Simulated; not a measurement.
# Refractive index of cubic CsSrF₃ from Moss's rule and Penn's model, scaled from CsMgF₃

The refractive index of a wide-gap fluoride sets its reflection loss and the design of any coating on it. If the index of a related crystal is known, a scaling rule might save a response calculation. We test three such rules on CsSrF₃, with every constant fixed on CsMgF₃ in the same cubic perovskite structure. Both are treated as computed crystals, and nothing is assumed about whether either forms in this structure.

## Two models, three rules

**Moss's rule.** The levels of a hydrogen atom embedded in a dielectric scale as 1/ε². Moss's rule takes the gap to scale in the same way, with one prefactor for a whole family of crystals. This is a bold step, since a macroscopic ε is applied at atomic distances. With ε = n², valid for a non-magnetic crystal at frequencies well below the gap and well above the lattice vibrations,

n⁴E_g = ε²E_g = K.

The electron density does not appear.

**Penn's model.** Let all valence electrons respond as oscillators with a single resonance energy E_P, the average gap. The static susceptibility of such oscillators is the squared ratio of plasma frequency to resonance frequency:

ε − 1 = (ħω_p/E_P)²

With z valence electrons per atom and volume V per atom, ω_p² = (z/V)e²/(ε₀m₀), or

(ħω_p)² = 8π (z/V) (e²/4πε₀) (ħ²/2m₀).

The model needs a rule for E_P. The first closure places it a constant energy above the direct gap:

E_P = E_g + B

The second lets it follow the bond length d as free-electron energies and Harrison's hopping energies do, E_P ∝ d⁻². In this cubic structure no atomic position is free, so every distance scales exactly as V^(1/3). Then E_P² ∝ V^(−4/3), while ω_p² ∝ 1/V at equal z, and

ε − 1 ∝ V^(1/3).

## Numbers for CsSrF₃

The starting structures of the runs came from the Materials Project. Index 1 denotes CsMgF₃ and index 2 CsSrF₃.

| quantity | symbol | value | unit | origin |
| --- | --- | --- | --- | --- |
| electronic dielectric constant of CsMgF₃ (field response with local fields, mean) | ε_1 | 2.515 | – | computed [1] |
| least direct gap of CsMgF₃ on the mesh | E_1 | 6.876 | eV | computed [1] |
| volume per atom of CsMgF₃ | V_1 | 14.61 | Å³ | from the cell |
| least direct gap of this crystal on the mesh | E_2 | 6.299 | eV | computed [1] |
| volume per atom of this crystal | V_2 | 21.26 | Å³ | from the cell |
| origin of the cells: reference; this crystal | cells | relaxed with PBEsol; relaxed with PBEsol | – | structures |
| valence electrons per atom, both crystals | z | 4.8 | – | counted from the periodic table |

[1] Computed: unnamed code, DFT PBEsol, scalar-relativistic, plane waves, PAW; PAW set soft_1.

Constants: ħ^2/2m_0 = 3.81 eV Å²; e^2/4πε_0 = 14.4 eV Å.

**Moss.** The reference crystal gives

K = ε₁²E₁ = 2.515² × 6.876 eV = 43.49 eV,

and with the gap of CsSrF₃

ε_M = √(K/E₂) = √(43.49 eV / 6.299 eV) = 2.628.

**Penn, constant excess.** The plasma energy of the reference is

ħω_p,1 = √(8π × 4.8 / 14.61 Å³ × 14.4 eV Å × 3.81 eV Å²) = 21.28 eV.

The units under the root combine to eV². The average gap and its excess over the direct gap follow:

E_P,1 = ħω_p,1/√(ε₁ − 1) = 21.28 eV / √(2.515 − 1) = 17.29 eV

B = E_P,1 − E₁ = 17.29 eV − 6.876 eV = 10.41 eV

For CsSrF₃ the larger volume lowers the plasma energy:

ħω_p,2 = √(8π × 4.8 / 21.26 Å³ × 14.4 eV Å × 3.81 eV Å²) = 17.64 eV

ε_P = 1 + [ħω_p,2/(E₂ + B)]² = 1 + [17.64/(6.299 + 10.41)]² = 2.115

The corresponding refractive index is

n = √ε_P = √2.115 = 1.454.

**Penn, bond-length scaling.** Only the volumes are needed:

ε_d = 1 + (ε₁ − 1)(V₂/V₁)^(1/3) = 1 + (2.515 − 1) × (21.26/14.61)^(1/3) = 2.717

## What the comparison shows

The reference is a PBEsol calculation of the field response of CsSrF₃, with local fields included. It is the same level of theory that gave the constants, so the test concerns the scaling rules and not agreement with a measured index.

| quantity | this estimate | held against | unit | estimate less reference |
| --- | --- | --- | --- | --- |
| Moss's rule, against the calculation on this crystal (field response with local fields) | 2.628 | 2.288 (a) | – | +0.340 (+14.9 %) |
| Penn, constant excess, against the calculation on this crystal (field response with local fields) | 2.115 | 2.288 (a) | – | −0.17 (−7.6 %) |
| Penn, bond-length scaling, against the calculation on this crystal (field response with local fields) | 2.717 | 2.288 (a) | – | +0.429 (+18.8 %) |

(a) Full calculation, as in [1].

A useful yardstick is the guess that nothing changes from CsMgF₃ to CsSrF₃. It would keep ε at 2.515 and miss by roughly +0.23. Moss's rule and the bond-length scaling both do worse, because they predict a rise where the fuller calculation finds a fall. Only the constant-excess closure gets the direction right, and it overshoots the fall. Its relative error in n is half that in ε, about 4 % too low.

**Why Moss's rule fails.** The gap shrinks slightly, so the rule raises ε. Meanwhile the volume per atom grows by nearly half, which dilutes the responding electrons, and the rule has no place for this. Better gaps would not rescue it: as long as CsSrF₃ has the smaller gap, ε_M must lie above ε₁, on the wrong side. The least gap is also a property of one point of the zone, whereas ε averages over all of it.

**How far the average gap should fall.** In round numbers, the fuller calculation brings ε − 1 down to 0.85 of its reference value, while ω_p² drops to 0.69. Penn's formula then requires E_P² to fall to 0.69/0.85 ≈ 0.81, and E_P to about 0.90. The constant excess lowers E_P only to 0.97; the d⁻² law lowers it to 0.78. The two closures therefore bracket the required value.

The d⁻² law probably lowers E_P too far because these are strongly ionic crystals. Much of the average gap should come from the energy difference between fluorine and cation states, which does not shrink as hopping does. This is an argument from the bonding, not a separate calculation.

For the constant excess, two causes act in the observed direction:

- The excess B represents the spread of the bands and of the higher transitions. It should shrink somewhat as the crystal expands, which would raise ε_P.
- The count z omits semicore shells. The caesium shell is common to both crystals and is largely absorbed in E_P,1, but the outer p shell of Sr is much softer than that of Mg. Its extra response raises ε and is missing from ε_P. The fuller calculation treats this shell as valence, so its response is contained in the reference value.

The comparison fixes only the net effect of everything the closure leaves out, changed local fields included, so the shares of these two causes remain conjectural.

Errors in the gaps matter much less here. Since B is fixed on the reference, E_P for CsSrF₃ depends only on the difference E₁ − E₂, and an error common to both semilocal gaps cancels. A mesh that misses the true least gap of one crystal by 0.1 eV would shift ε_P by only about 0.01. The values of K and B themselves, however, belong to PBEsol gaps and should not be combined with measured ones.

For this pair, then, Penn's model with a constant excess gives the right trend and an index about 4 % too low. That is only slightly better than assuming no change, which puts the index about 5 % too high. The other two rules are misleading even about the trend.

Wall times in the study that this comes from, which may hold more runs than are used here (PBEsol, 5 atoms, cutoff 420 eV), on shared hosts:

| run | formula | k-mesh | hardware | wall time |
| --- | --- | --- | --- | --- |
| cell relaxation | CsSrF3 | 6×6×6 | 4 threads of Arm Neoverse V1 | 3.4 s |
| DFPT phonons and Raman tensors | CsSrF3 | 6×6×6 | 4 threads of Arm Neoverse V1 | 1.9 min |
| cell relaxation | CsMgF3 | 6×6×6 | 4 threads of Intel Xeon Platinum 8375C at 2.90GHz (Ice Lake) | 4 s |
| cell relaxation | CsMgF3 | 8×8×8 | 4 threads of Intel Xeon Platinum 8375C at 2.90GHz (Ice Lake) | 2 s |
| DFPT phonons and Raman tensors | CsMgF3 | 8×8×8 | 4 threads of Intel Xeon Platinum 8375C at 2.90GHz (Ice Lake) | 90 s |
